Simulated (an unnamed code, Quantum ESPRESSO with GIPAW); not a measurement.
## SrC2: NMR parameters from first principles

Wanted: NMR shieldings and quadrupolar couplings for each site of SrC2.

Method: DFT, PBEsol, plane-wave PAW (pslibrary 1.0.0 recipes), scalar-relativistic, GIPAW; a patched development version of the program, in Quantum ESPRESSO with GIPAW 8.0dev (patched build).

### 1. The starting structure

Symmetry: C2/c, No. 15, monoclinic system. Conventional cell: a = 7.045 Å, b = 4.468 Å, c = 7.684 Å, α = 90.00°, β = 107.22°, γ = 90.00°. Sr has 10 C at 2.75 to 3.29 Å nearest. Nearest to C lie 1 C at 1.26 Å and 5 Sr at 2.75 to 3.29 Å. Farther neighbours are not listed.

The cell is an entry of the Crystallography Open Database; it need not be the form that is stable at ambient conditions.

This structure had its atoms relaxed beforehand (DFT, PBEsol, plane-wave PAW (pslibrary 1.0.0 recipes), Quantum ESPRESSO with GIPAW), starting from the database entry, since shieldings follow bond lengths closely.

### 2. Ground state

First the ground state. The response equations take the occupied wavefunctions as exact, so conv_thr is set much tighter than for an energy. No empty states are asked for: the response is solved without them. The mesh has a spacing of 0.22 Å⁻¹ at most. The PAW files were made with ld1.x from the pslibrary 1.0.0 recipes, with GIPAW reconstruction switched on.

scf.in reads:

```
&control
  calculation = 'scf'
  prefix = 'x'
  outdir = './tmp/'
  pseudo_dir = './'
/
&system
  ibrav = 0
  nat = 6
  ntyp = 2
  ecutwfc = 55
  ecutrho = 330
  nbnd = 18
/
&electrons
  conv_thr = 1.0d-10
  mixing_beta = 0.7
  electron_maxstep = 100
/
ATOMIC_SPECIES
  Sr 87.620 Sr.pbesol-spn-kjpaw_psl.1.0.0-gipaw.UPF
  C 12.011 C.pbesol-n-kjpaw_psl.1.0.0-gipaw.UPF
CELL_PARAMETERS angstrom
  3.52275000 -2.23405000 0.00000000
  3.52275000 2.23405000 0.00000000
  -2.27466437 0.00000000 7.33918326
ATOMIC_POSITIONS crystal
  Sr 0.18201570 0.81798430 0.75000000
  Sr 0.81798430 0.18201570 0.25000000
  C 0.42149545 0.13199611 0.55661009
  C 0.86800389 0.57850455 0.94338991
  C 0.57850455 0.86800389 0.44338991
  C 0.13199611 0.42149545 0.05661009
K_POINTS automatic
  8 8 4 0 0 0
```

Run with:

```sh
> mpirun -np 4 pw.x -nk 4 -in scf.in > scf.out
```

What it wrote:

```text
using ibrav=0 with symmetry is DISCOURAGED, use correct ibrav instead

     bravais-lattice index     =            0
     lattice parameter (alat)  =       7.8828  a.u.
     unit-cell volume          =     779.5591 (a.u.)^3
     number of atoms/cell      =            6
     number of atomic types    =            2
     number of electrons       =        36.00
     number of Kohn-Sham states=           18
     kinetic-energy cutoff     =      55.0000  Ry
     charge density cutoff     =     330.0000  Ry
     scf convergence threshold =      1.0E-10
     mixing beta               =       0.7000
     number of iterations used =            8  plain     mixing
     Exchange-correlation= SLA-PW-PSX-PSC
                           (   1   4  10   8   0   0   0)
[...]
Sr               10.00    87.62000     Sr( 1.00)
     C                 4.00    12.01100     C ( 1.00)

      4 Sym. Ops., with inversion, found ( 2 have fractional translation)
[...]
number of k points=    78
[...]
Dense  grid:    78959 G-vectors     FFT dimensions: (  45,  45,  90)

     Smooth grid:    43009 G-vectors     FFT dimensions: (  40,  40,  72)

     Check: negative core charge=   -0.000007

     Initial potential from superposition of free atoms

     starting charge      35.9857, renormalised to      36.0000
     Starting wfcs are   32 randomized atomic wfcs

     Self-consistent Calculation

     iteration #  1     ecut=    55.00 Ry     beta= 0.70
     Davidson diagonalization with overlap
     ethr =  1.00E-02,  avg # of iterations =  2.0

     total energy              =    -584.71497568 Ry
     estimated scf accuracy    <       1.17504661 Ry

     iteration #  2     ecut=    55.00 Ry     beta= 0.70
     Davidson diagonalization with overlap
     ethr =  3.26E-03,  avg # of iterations =  3.9

     total energy              =    -585.05628781 Ry
     estimated scf accuracy    <       0.46918818 Ry

     iteration #  3     ecut=    55.00 Ry     beta= 0.70
     Davidson diagonalization with overlap
     ethr =  1.30E-03,  avg # of iterations =  2.1

     total energy              =    -585.14253420 Ry
     estimated scf accuracy    <       0.00795496 Ry

[...]
total energy              =    -585.15434751 Ry
[...]
iteration # 14     ecut=    55.00 Ry     beta= 0.70
     Davidson diagonalization with overlap
     ethr =  4.59E-13,  avg # of iterations =  4.0

     total energy              =    -585.15434751 Ry
     estimated scf accuracy    <          1.4E-10 Ry

     iteration # 15     ecut=    55.00 Ry     beta= 0.70
     Davidson diagonalization with overlap
     ethr =  3.87E-13,  avg # of iterations =  2.0

     End of self-consistent calculation
     [one-electron energies left out]

!    total energy              =    -585.15434751 Ry
     total all-electron energy =    -13014.103321 Ry
     estimated scf accuracy    <          6.2E-12 Ry

     The total energy is the sum of the following terms:
     one-electron contribution =     -34.73760348 Ry
     hartree contribution      =      32.28165091 Ry
     xc contribution           =     -54.33422111 Ry
     ewald contribution        =    -128.95504076 Ry
     one-center paw contrib.   =    -399.40913309 Ry

     convergence has been achieved in  15 iterations
[...]
JOB DONE.
```

It converged in 15 cycles to an estimated accuracy of 6e-12 Ry, on 78 irreducible k-points.

### 3. GIPAW: job nmr

A uniform field breaks periodicity, so gipaw.x applies it as a wave of small q and takes the limit. It solves for the first-order states, builds the induced current and gets the field at each nucleus by Biot–Savart; the PAW spheres add what the smooth waves miss near the nuclei. pawproj makes the reconstruction use the PAW data sets' own projectors.

nmr.in reads:

```
&inputgipaw
  job = 'nmr'
  prefix = 'x'
  tmp_dir = './tmp/'
  restart_mode = 'from_scratch'
  verbosity = 'low'
  q_gipaw = 0.01
  spline_ps = .true.
  conv_threshold = 1.0d-11
  use_nmr_macroscopic_shape = .false.
  pawproj(1) = .true.
  pawproj(2) = .true.
/
```

Run with:

```sh
> mpirun -np 4 gipaw.x -in nmr.in > nmr.out
```

What it wrote:

```text
[banner, memory and clock lines left out]
[a note of our patched build left out]

     Parallelizing q-star over 1 images

     IMPORTANT: XC functional enforced from input :
     Exchange-correlation= PBESOL
                           (   1   4  10   8   0   0   0)
     Any further DFT definition will be discarded
     Please, verify this is what you really want

     Check: negative core charge=   -0.000007
[...]
projs nearly linearly dependent: l=0  n1,n2= 1, 2  s=  0.99265140
[...]
alpha_pv=     65.4858 eV

     spline_ps is .false., expect some extrapolation errors

     q-space interpolation up to    66.00 Rydberg

     GIPAW job: nmr
     NMR macroscopic correction: no
[...]
Computing the magnetic susceptibility     isolve=0    ethr=  0.1000E-10
     Starting from scratch
     k-point #    1 of    78      pool #  1
[...]
End of magnetic susceptibility calculation

     f-sum rule (1st term):
           -38.9437         -0.0000          0.0035
             0.0000        -38.9180          0.0000
             0.0032         -0.0000        -38.9251

     f-sum rule (2nd term):
            -0.2801          0.0000         -0.0036
             0.0000         -0.3060         -0.0000
            -0.0032         -0.0000         -0.2988

     f-sum rule (should be   -39.2232):
           -39.2238         -0.0000         -0.0000
             0.0000        -39.2240          0.0000
            -0.0000         -0.0000        -39.2239

[... susceptibilities left out ...]
     Contributions to the NMR chemical shifts: -------------------------------

     Macroscopic shape contribution in ppm:                    0.00
             0.0000          0.0000          0.0000
             0.0000          0.0000          0.0000
             0.0000          0.0000          0.0000

     Core contribution in ppm:

     Atom  1  Sr  pos: (  0.435524  0.340600  1.319548)  core sigma:        3439.71
     Atom  2  Sr  pos: (  0.708172 -0.340600  0.439849)  core sigma:        3439.71
     Atom  3  C   pos: (  0.163904 -0.155045  0.979298)  core sigma:         199.99
     Atom  4  C   pos: (  0.707143 -0.155045  1.659797)  core sigma:         199.99
     Atom  5  C   pos: (  0.979792  0.155045  0.780099)  core sigma:         199.99
     Atom  6  C   pos: (  0.436552  0.155045  0.099600)  core sigma:         199.99

     Bare contribution in ppm:

     Atom  1  Sr  pos: (  0.435524  0.340600  1.319548)  bare sigma:          91.16
[...]
Atom  2  Sr  pos: (  0.708172 -0.340600  0.439849)  bare sigma:          91.16
[...]
Atom  3  C   pos: (  0.163904 -0.155045  0.979298)  bare sigma:        -103.34
[...]
Atom  4  C   pos: (  0.707143 -0.155045  1.659797)  bare sigma:        -103.34
[...]
Atom  5  C   pos: (  0.979792  0.155045  0.780099)  bare sigma:        -103.34
[...]
Atom  6  C   pos: (  0.436552  0.155045  0.099600)  bare sigma:        -103.34
[...]
Diamagnetic contribution in ppm:

     Atom  1  Sr  pos: (  0.435524  0.340600  1.319548)  dia sigma:         -26.24
[...]
Atom  2  Sr  pos: (  0.708172 -0.340600  0.439849)  dia sigma:         -26.24
[...]
Atom  3  C   pos: (  0.163904 -0.155045  0.979298)  dia sigma:           4.39
[...]
Atom  4  C   pos: (  0.707143 -0.155045  1.659797)  dia sigma:           4.39
[...]
Atom  5  C   pos: (  0.979792  0.155045  0.780099)  dia sigma:           4.39
[...]
Atom  6  C   pos: (  0.436552  0.155045  0.099600)  dia sigma:           4.39
[...]
Paramagnetic contribution in ppm:

     Atom  1  Sr  pos: (  0.435524  0.340600  1.319548)  para sigma:       -1650.05
[...]
Atom  2  Sr  pos: (  0.708172 -0.340600  0.439849)  para sigma:       -1650.05
[...]
Atom  3  C   pos: (  0.163904 -0.155045  0.979298)  para sigma:        -128.92
[...]
Atom  4  C   pos: (  0.707143 -0.155045  1.659797)  para sigma:        -128.92
[...]
Atom  5  C   pos: (  0.979792  0.155045  0.780099)  para sigma:        -128.92
[...]
Atom  6  C   pos: (  0.436552  0.155045  0.099600)  para sigma:        -128.92
[...]
Paramagnetic US occ-occ contribution in ppm:

     Atom  1  Sr  pos: (  0.435524  0.340600  1.319548)  para_oo sigma:          -0.53
[...]
Atom  2  Sr  pos: (  0.708172 -0.340600  0.439849)  para_oo sigma:          -0.53
[...]
Atom  3  C   pos: (  0.163904 -0.155045  0.979298)  para_oo sigma:          -0.54
[...]
Atom  4  C   pos: (  0.707143 -0.155045  1.659797)  para_oo sigma:          -0.54
[...]
Atom  5  C   pos: (  0.979792  0.155045  0.780099)  para_oo sigma:          -0.54
[...]
Atom  6  C   pos: (  0.436552  0.155045  0.099600)  para_oo sigma:          -0.54
[...]
Paramagnetic US L_R Q_R contribution in ppm:

     Atom  1  Sr  pos: (  0.435524  0.340600  1.319548)  para_lq sigma:         817.07
[...]
Atom  2  Sr  pos: (  0.708172 -0.340600  0.439849)  para_lq sigma:         817.07
[...]
Atom  3  C   pos: (  0.163904 -0.155045  0.979298)  para_lq sigma:         -26.16
[...]
Atom  4  C   pos: (  0.707143 -0.155045  1.659797)  para_lq sigma:         -26.16
[...]
Atom  5  C   pos: (  0.979792  0.155045  0.780099)  para_lq sigma:         -26.16
[...]
Atom  6  C   pos: (  0.436552  0.155045  0.099600)  para_lq sigma:         -26.16
[...]
Total NMR chemical shifts in ppm: ---------------------------------------
     (adopting the Simpson convention for anisotropy and asymmetry)-----------

     Atom  1  Sr  pos: (  0.435524  0.340600  1.319548)  Total sigma:        2671.13
          2658.7170         -0.0000         15.3126
            -0.0000       2675.7841          0.0000
             6.2130         -0.0000       2678.8987

     Sr      1    anisotropy:    -25.62    eta:    0.4554
[...]
Atom  2  Sr  pos: (  0.708172 -0.340600  0.439849)  Total sigma:        2671.13
[... its tensor is left out ...]
     Atom  3  C   pos: (  0.163904 -0.155045  0.979298)  Total sigma:         -54.57
          -179.1621         15.2391         28.0316
            17.0787         28.6531        172.0903
            27.2920        175.7379        -13.2000

     C       3    anisotropy:    360.01    eta:    0.1019
[...]
Atom  4  C   pos: (  0.707143 -0.155045  1.659797)  Total sigma:         -54.57
[... its tensor is left out ...]
     Atom  5  C   pos: (  0.979792  0.155045  0.780099)  Total sigma:         -54.57
[... its tensor is left out ...]
     Atom  6  C   pos: (  0.436552  0.155045  0.099600)  Total sigma:         -54.57
[... its tensor is left out ...]
```

The f-sum rule is met to 8.0e-4 of 39.2 (0.002 %). Converged shieldings require that this miss be small, but a small miss does not prove them.

From the symmetric part of each tensor, with principal values σ11 ≤ σ22 ≤ σ33: σ_iso is their mean, the span is σ33 − σ11 and the skew 3(σ_iso − σ22)/span. (gipaw.x prints an anisotropy in another convention.)

| site | atom no. | atoms in cell | σ_iso (ppm) | span (ppm) | skew |
| --- | --- | --- | --- | --- | --- |
| Sr | 1 | 2 | 2671 | 30 | -0.47 |
| C | 3 | 4 | -54.6 | 372.2 | 0.87 |

The macroscopic shape term is switched off. For a spherical sample the valence susceptibility of this run would add about 5 ppm to every site, a rough estimate, since the susceptibility converges slowly and lacks part of the PAW terms. Differences within the crystal don't depend on it, but shieldings of different compounds can't be compared to better than a few ppm without it.

In this run the largest span is that of C (site symmetry 1), with principal values -186.8, -162.3 and 185.4 ppm. On C the most shielded direction lies along its short bond to C: a field along the bond can't mix the bonding orbital with those across it, so the paramagnetic term is smallest there.

### 4. Electric field gradients

87Sr has a quadrupole moment, which couples to the field gradient and broadens the lines. The gradient is a property of the ground-state density and needs no response; it is taken from a second code that counts the whole PAW charge. C_Q = eQV_zz/h, with Q = 0.305 barn for 87Sr.

This step: DFT, PBEsol, plane-wave PAW, default files (PAW set soft_2), scalar-relativistic, field gradients (unnamed code), on the same atoms.

input.yaml reads:

```yaml
crystal:
  lattice:
    - [3.52275, -2.23405, 0.0]
    - [3.52275, 2.23405, 0.0]
    - [-2.2746643701, 0.0, 7.3391832627]
  atoms:
    - { symbol: Sr, position: [0.1820156997, 0.8179843003, 0.75] }
    - { symbol: Sr, position: [0.8179843003, 0.1820156997, 0.25] }
    - { symbol: C, position: [0.4214954516, 0.13199611, 0.5566100857] }
    - { symbol: C, position: [0.86800389, 0.5785045484, 0.9433899143] }
    - { symbol: C, position: [0.5785045484, 0.86800389, 0.4433899143] }
    - { symbol: C, position: [0.13199611, 0.4214954516, 0.0566100857] }
kpoints:
  mp_grid: { grid: [8, 8, 4] }
scf:
  occupations: { method: fixed }
hamiltonian:
  xc: pbesol
  pseudopotentials: { kind: paw, frozen_core: stored }
output:
  forces: false
  stress: false
  efg: { quadrupole_moments_barn: { Sr: 0.305 } }
  write_density: true
  write_potential: true
  elf: true
  volumetric_format: npy
```

Run with:

```sh
> dft run input.yaml --threads 4 --pin off --max-ram 8192MiB --backend cpu --events-out ev --progress --plain --runs-dir out
```

What it wrote:

```text
[... set-up, SCF cycles and energies left out ...]
--- PAW observables at the nuclei: V_zz in 10²¹ V/m², potentials from the cell's mean, atoms counted from 1 ---
  atom   1  Sr V_zz =    +2.660893   η = 0.1373   by run symmetry: allowed   C_q = +19.6237 MHz
  atom   2  Sr V_zz =    +2.660893   η = 0.1373   by run symmetry: allowed   C_q = +19.6237 MHz
  atom   3  C  V_zz =    -6.652028   η = 0.0156   by run symmetry: allowed
  atom   4  C  V_zz =    -6.652028   η = 0.0156   by run symmetry: allowed
  atom   5  C  V_zz =    -6.652028   η = 0.0156   by run symmetry: allowed
  atom   6  C  V_zz =    -6.652028   η = 0.0156   by run symmetry: allowed
--- Band table (eV; the first three rows and the last of 78) ---
  k-point 0: bands = ["-28.5245", "-28.5114", "-10.9290", "-10.5545", "-10.5102", "-10.4954", "-10.4924", "-10.4749", "-7.7374", "-7.2568", "0.5881", "1.7342", "2.5713", "3.0279", "3.2445", "3.3723", "3.7571", "3.9173", "7.5097", "8.3483", "8.5052", "9.0498", "10.0539", "10.9448"]
  k-point 1: bands = ["-28.5226", "-28.5133", "-10.8800", "-10.6176", "-10.5044", "-10.5022", "-10.4851", "-10.4798", "-7.6609", "-7.3222", "0.7298", "1.5507", "2.4942", "2.9722", "3.1503", "3.6189", "3.6742", "4.0308", "7.6392", "8.5279", "8.5336", "8.7113", "10.1499", "10.7352"]
  k-point 2: bands = ["-28.5180", "-28.5180", "-10.7548", "-10.7548", "-10.5050", "-10.5050", "-10.4810", "-10.4810", "-7.4861", "-7.4861", "1.1080", "1.1080", "2.6476", "2.6476", "3.3624", "3.3624", "3.9980", "3.9980", "8.0282", "8.0282", "8.7357", "8.7357", "10.3324", "10.3324"]
  k-point 77: bands = ["-28.5023", "-28.5023", "-10.8106", "-10.8106", "-10.6239", "-10.6239", "-10.5653", "-10.5653", "-7.3993", "-7.3993", "1.3315", "1.3315", "2.3052", "2.3052", "3.0413", "3.0413", "3.8822", "3.8822", "7.5528", "7.5528", "9.9821", "9.9821", "11.4750", "11.4750"]

[the lines on potentials at the nuclei are left out]
```

It took 3.9 s on 4 threads; peak memory 0.48 GiB; 15 s of CPU time.

Among nuclei of half-integer spin the second-order effect is largest for 87Sr on Sr (spin 9/2, C_Q 19.62 MHz): at 9.4 T it moves the centre of gravity of the MAS line by -1778 ppm from δ_iso, and by a quarter of that at twice the field, by δ_Q = −(3/40)(C_Q/ν0)²(1 + η²/3)[I(I+1) − 3/4]/[I²(2I−1)²] × 10⁶ ppm with ν0 = 17.4 MHz. A line so broad is out of reach of MAS and is recorded static.

### 5. From shieldings to shifts

Covalently bonded atoms count as neighbours within 1.18 times the sum of their radii. Otherwise a cation's neighbours lie within 1.2 times its shortest bond (1.3 for large cations, each anion's radius taken off where they differ), and an anion's are the cations that count it.

| site | atom no. | atoms in cell | surroundings | bonds (Å) | σ_iso (ppm) | C_Q (MHz) | η_Q |
| --- | --- | --- | --- | --- | --- | --- | --- |
| Sr | 1 | 2 | SrC10 | 2.75 to 3.29 | 2671 | 19.62 | 0.14 |
| C | 3 | 4 | 1 C neighbour | 1.261 | -54.6 | - | - |

Simulated spectrum: 13C static powder, 9.4 T (100.7 MHz), lines broadened by 7.4 ppm; the axis counts ppm from the isotropic position of C, as −Δσ; rigid lattice, with dipolar and J couplings left out.

offset (ppm), intensity and a bar:
```
      177       0.00 
      163       0.00 
      148       0.01 
      134       0.19 ######
      121       0.68 #####################
      107       1.00 ##############################
      106       0.98 #############################
       92       0.59 ##################
       79       0.47 ##############
       65       0.40 ############
       50       0.36 ###########
       37       0.32 ##########
       23       0.30 #########
        8       0.28 ########
       -6       0.26 ########
      -19       0.25 ########
      -33       0.24 #######
      -48       0.23 #######
      -61       0.22 ######
      -75       0.21 ######
      -90       0.20 ######
     -103       0.20 ######
     -117       0.19 ######
     -132       0.19 ######
     -146       0.18 #####
     -159       0.18 #####
     -173       0.17 #####
     -188       0.17 #####
     -201       0.16 #####
     -215       0.16 #####
     -230       0.15 #####
     -243       0.03 #
     -257       0.00 
     -271       0.00 
     -285       0.00
```

Most prominent maxima (ppm: height): 107: 1.00.

(Continued in part 2 of 2.)

[Banner, clock, file and message-heading lines were taken out of the pw.x and gipaw.x logs.]

[Logs are printed without paths, hosts, clocks, repeated set-up lines and the standing remarks that a program may print on its own settings, such as how far it seeks lower states.]

[Hosts, paths, dates, database ids (printed as entryN), source tags and the programs' standing remarks are cut or masked in the printed files.]

[Where no reference line passes its bar on scatter, no shift is given, so a measured shift of this compound may stand uncompared.]
